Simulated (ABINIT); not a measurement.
# TaAlO4 (Cmmm): a self-consistent loop beyond G0W0, cycle by cycle, part 3 of 3

Aim: iterate the self-energy on TaAlO4 (Cmmm) and follow the gap from cycle to cycle.

ABINIT 10.8.3; LDA and many-body steps on it, plane waves. Known limits of the many-body steps: not at the basis limit; no spin-orbit coupling; coarse k mesh.

So far. Step 10 (evGW, cycle 1): Against G0W0 in ABINIT (2×2×4 mesh, 62 bands, screening to 106.1 eV, Godby-Needs plasmon pole), the gap moves by +0.755 eV. Step 13 (evGW, cycle 2): Against the cycle before, the gap moves by +0.060 eV.

## (14) Screening, 2×2×4 mesh, 62 bands, screening to 106.1 eV

This step: RPA screening on LDA, plane waves, norm-conserving pseudopotentials.

run.abi reads:

```
acell 3*1.0 Angstrom
rprim 
  3.224356000000 -3.279989000000 0.000000000000
  3.224356000000 3.279989000000 0.000000000000
  0.000000000000 0.000000000000 3.013948000000
ntypat 3
znucl 73 13 8
natom 6
typat 1 2 3 3 3 3
xred 
  0.000000000000 0.000000000000 0.000000000000
  0.500000000000 0.500000000000 0.500000000000
  0.691802000000 0.691802000000 0.000000000000
  0.798437000000 0.201563000000 0.500000000000
  0.201563000000 0.798437000000 0.500000000000
  0.308198000000 0.308198000000 0.000000000000
pp_dirpath "pseudos"
pseudos "Ta.upf, Al.upf, O.upf"
ecut 36
ngkpt 2 2 4
nshiftk 1
shiftk 0 0 0
kptopt 1
chksymbreak 0
istwfk *1
occopt 1
irdwfk 1
optdriver 3
nband 62
ecuteps 3.9
inclvkb 2
awtr 1
symchi 1
gwcalctyp 10
mbpt_sciss 3.051 eV
nqptdm 1
qptdm 
  0 0 0
indata_prefix "in"
outdata_prefix "out"
tmpdata_prefix "tmp"
```

On the command line:

```bash
> OMP_NUM_THREADS=1 mpirun -n 8 abinit run.abi > log
```

Numbers of over 12 decimals in the logs are rounded to 6 here.

The program printed:

```text
.Version 10.8.3 of ABINIT. v10.8.2 released Aug 2026.

 Symmetries : space group Cm m m (# 65); Bravais oC (1-face-center ortho.)
[... echo of the input left out ...]
== DATASET  1 ==================================================================
-   mpi_nproc: 8, omp_nthreads: 1 (-1 if OMP is not activated)

--- !DatasetInfo
iteration_state: {dtset: 1, }
dimensions: {natom: 6, nkpt: 9, mband: 62, nsppol: 1, nspinor: 1, nspden: 1, mpw: 4468, }
cutoff_energies: {ecut:  36.0, pawecutdg:  -1.0, }
[...]
[... chi0 elements left out ...]
 For q-point:  0.000010 0.000020 0.000030
  dielectric constant =   4.1901
  dielectric constant without local fields =   4.4112

  Average fulfillment of the sum rule on Im[epsilon] for q-point    1 :     49.57  [%]
[... wings left out ...]
== END DATASET(S) ==============================================================
================================================================================

 -outvars: echo values of variables after computation  --------
           etotal      0.0000000000E+00
            nband          62
             nkpt           9
          spgroup          65
 [... the other variables as echoed above ...]

 Calculation completed.
```

It took 8.3 s on 8 MPI ranks of Arm Neoverse V1, shared host; peak memory 1.4 GiB; 66 s of CPU time.

This step gave:

```yaml
eps_infinity_with_local_fields_on_this_mesh_along_the_program_s_q_direction: 4.190
the_same_without_local_fields: 4.411
plasma_frequency: 29.41 eV
plane_waves_in_the_screening_matrix: 161
```

This screening uses the functional's bands under a rigid shift, the mean opening of the cycle before.

## (15) Screening, 2×2×4 mesh, 62 bands, screening to 106.1 eV

This step: RPA screening on LDA from quasiparticle energies, plane waves, norm-conserving pseudopotentials.

run.abi: that of step 14 with these lines changed.

```diff
@@ -33,7 +33,14 @@
 symchi 1
+irdqps 1
 gwcalctyp 10
-mbpt_sciss 3.051 eV
-nqptdm 1
+nqptdm 8
 qptdm 
-  0 0 0
+  0.5000000000 0.0000000000 0.0000000000
+  0.5000000000 0.5000000000 0.0000000000
+  0.0000000000 0.0000000000 0.2500000000
+  0.5000000000 0.0000000000 0.2500000000
+  0.5000000000 0.5000000000 0.2500000000
+  0.0000000000 0.0000000000 0.5000000000
+  0.5000000000 0.0000000000 0.5000000000
+  0.5000000000 0.5000000000 0.5000000000
 indata_prefix "in"
```

mrgscr.stdin reads:

```
2
merged
q0_SCR
out_SCR
1
```

On the command line:

```bash
> OMP_NUM_THREADS=1 mpirun -n 8 abinit run.abi > log; mrgscr < mrgscr.stdin
```

The program printed:

```text
.Version 10.8.3 of ABINIT. v10.8.2 released Aug 2026.

 Symmetries : space group Cm m m (# 65); Bravais oC (1-face-center ortho.)
[... echo of the input left out ...]
== DATASET  1 ==================================================================
-   mpi_nproc: 8, omp_nthreads: 1 (-1 if OMP is not activated)

--- !DatasetInfo
iteration_state: {dtset: 1, }
dimensions: {natom: 6, nkpt: 9, mband: 62, nsppol: 1, nspinor: 1, nspden: 1, mpw: 4468, }
cutoff_energies: {ecut:  36.0, pawecutdg:  -1.0, }
[...]
q-point number  1        q = ( 0.500000, 0.000000, 0.000000) [r.l.u.]
--------------------------------------------------------------------------------
[... chi0 elements left out ...]
  Average fulfillment of the sum rule on Im[epsilon] for q-point    2 :     61.46  [%]

--------------------------------------------------------------------------------
  q-point number  2        q = ( 0.500000, 0.500000, 0.000000) [r.l.u.]
--------------------------------------------------------------------------------
[... chi0 elements left out ...]
  Average fulfillment of the sum rule on Im[epsilon] for q-point    3 :     57.71  [%]

 [... 6 further q-points ...]
```

The job ended after 8.9 s (8 MPI ranks; peak memory 1.3 GiB).

This step gave:

| Quantity | Value |
| --- | --- |
| plasma frequency | 29.41 eV |
| plane waves in the screening matrix | 161 |

This screening reads the quasiparticle levels of the cycle before.

## (16) evGW, cycle 3

This step: evGW on LDA, plane waves, norm-conserving pseudopotentials.

run.abi: that of step 15 with these lines changed.

```diff
@@ -27,12 +27,10 @@
 irdwfk 1
-optdriver 3
+optdriver 4
 nband 62
-ecuteps 3.9
-inclvkb 2
-awtr 1
-symchi 1
-irdqps 1
 gwcalctyp 10
-nqptdm 8
-qptdm 
+ecutsigx 36
+symsigma 1
+nkptgw 9
+kptgw 
+  0.0000000000 0.0000000000 0.0000000000
   0.5000000000 0.0000000000 0.0000000000
@@ -45,2 +43,16 @@
   0.5000000000 0.5000000000 0.5000000000
+bdgw 
+  9 25
+  9 25
+  9 25
+  9 25
+  9 25
+  9 25
+  9 25
+  9 25
+  9 25
+ecuteps 3.9
+irdscr 1
+ppmodel 1
+irdqps 1
 indata_prefix "in"
```

On the command line:

```bash
> OMP_NUM_THREADS=1 mpirun -n 8 abinit run.abi > log
```

The program printed:

```text
.Version 10.8.3 of ABINIT. v10.8.2 released Aug 2026.

 Symmetries : space group Cm m m (# 65); Bravais oC (1-face-center ortho.)
[... echo of the input left out ...]
== DATASET  1 ==================================================================
-   mpi_nproc: 8, omp_nthreads: 1 (-1 if OMP is not activated)

--- !DatasetInfo
iteration_state: {dtset: 1, }
dimensions: {natom: 6, nkpt: 9, mband: 62, nsppol: 1, nspinor: 1, nspden: 1, mpw: 4468, }
cutoff_energies: {ecut:  36.0, pawecutdg:  -1.0, }
[...]
.  kptgw no:  3; Maximum DeltaE = (  -0.004   0.000) for band index:  1
[...]
.  kptgw no:  8; Maximum DeltaE = (   0.003  -0.001) for band index:  7
.  kptgw no:  9; Maximum DeltaE = (  -0.001   0.001) for band index:  1

== END DATASET(S) ==============================================================
================================================================================

 -outvars: echo values of variables after computation  --------
           etotal      0.0000000000E+00
            nband          62
             nkpt           9
          spgroup          65
 [... the other variables as echoed above ...]

 Calculation completed.
```

Wall time 29 s (8 MPI ranks); peak memory 2.4 GiB.

Numbers from this step:

* quasiparticle gap on the mesh: 4.463 eV
* gap of the density functional on the mesh: 1.715 eV
* k of the valence top: 0, 0, 0
* k of the conduction bottom: 0, 0, 0
* least direct quasiparticle gap on the computed points: 4.463 eV

Against the cycle before, the gap moves by +0.008 eV.

## (17) Side by side

Times are wall times on 8 MPI ranks of Arm Neoverse V1, shared host, good to a factor of about two. A run's time includes the screening step that it read.

| run | mesh | bands | screening cutoff (eV) | DFT gap (eV) | gap on the mesh (eV) | direct (eV) | ε∞ used | time |
| --- | --- | --- | --- | --- | --- | --- | --- | --- |
| G0W0 | 2×2×4 | 62 | 106.1 | 1.715 | 3.640 | 3.640 | 5.47 | 18 s |
| evGW0, cycle 1 | 2×2×4 | 62 | 106.1 | 1.715 | 4.038 | 4.038 | 5.47 | 43 s |
| evGW0, cycle 2 | 2×2×4 | 62 | 106.1 | 1.715 | 3.919 | 3.919 | 5.47 | 43 s |
| evGW0, cycle 3 | 2×2×4 | 62 | 106.1 | 1.715 | 3.920 | 3.920 | 5.47 | 43 s |
| evGW, cycle 1 | 2×2×4 | 62 | 106.1 | 1.715 | 4.395 | 4.395 | 4.35 | 46 s |
| evGW, cycle 2 | 2×2×4 | 62 | 106.1 | 1.715 | 4.455 | 4.455 | 4.21 | 46 s |
| evGW, cycle 3 | 2×2×4 | 62 | 106.1 | 1.715 | 4.463 | 4.463 | 4.19 | 46 s |

## (18) Summary of results

```
G0W0           : 3.640 eV
evGW0, cycle 1 : 4.038 eV
evGW0, cycle 2 : 3.919 eV
evGW0, cycle 3 : 3.920 eV
evGW, cycle 1  : 4.395 eV
evGW, cycle 2  : 4.455 eV
evGW, cycle 3  : 4.463 eV
known limits   : not at the basis limit; no spin-orbit coupling; coarse k mesh
```

What this shows: Only the bands that the input lists are updated; the others, empty or deep, keep the functional's energies or take a rigid shift. The evGW loop starts from the last levels of evGW0, so its cycles and time come on top of those. evGW0 ends at 3.92 eV, +0.28 eV from G0W0, after 3 cycles that took 87 s beside the first screening; the last moved the gap by 0.001 eV. evGW ends at 4.46 eV, +0.82 eV from G0W0, after 3 cycles that took 2.3 min beside the first screening; the last moved the gap by 0.008 eV. The first cycle of evGW0 takes the full correction, without the factor Z, so it overshoots the one-shot value. Bands and cutoff are finite, so the gap is not at the basis limit. The miss can reach some tenths of an eV and take either sign; the mesh is an error of its own. The 2×2×4 mesh is coarse for this cell, which bears on the long-range parts of exchange and screening. In the updated screening the q = 0 part is built from Kohn-Sham bands under a rigid shift, the other q from the quasiparticle levels. The many-body steps are scalar-relativistic: spin-orbit coupling is not in them.

[Paths, hosts, dates, memory and timing lines, banners, echoed tables and standing remarks are left out of the program output.]

[Logs are printed without paths, hosts, clocks, repeated set-up lines and the standing remarks that a program may print on its own settings, such as how far it seeks lower states.]

[Runs of the session that timed out or met a known fault of the program may be left out.]

[Hosts, paths, dates, database ids (printed as entryN), source tags and the programs' standing remarks are cut or masked in the printed files.]

[G0W0 gaps are taken among the corrected bands and points alone; a level outside them can change the order at an edge.]

[Where the unnamed code stands beside ABINIT at settings called matched, ABINIT's density can come from a denser mesh and the files from another edition; pairs whose starting gaps differed by over 0.03 eV were left out, so agreement reads better than it is.]
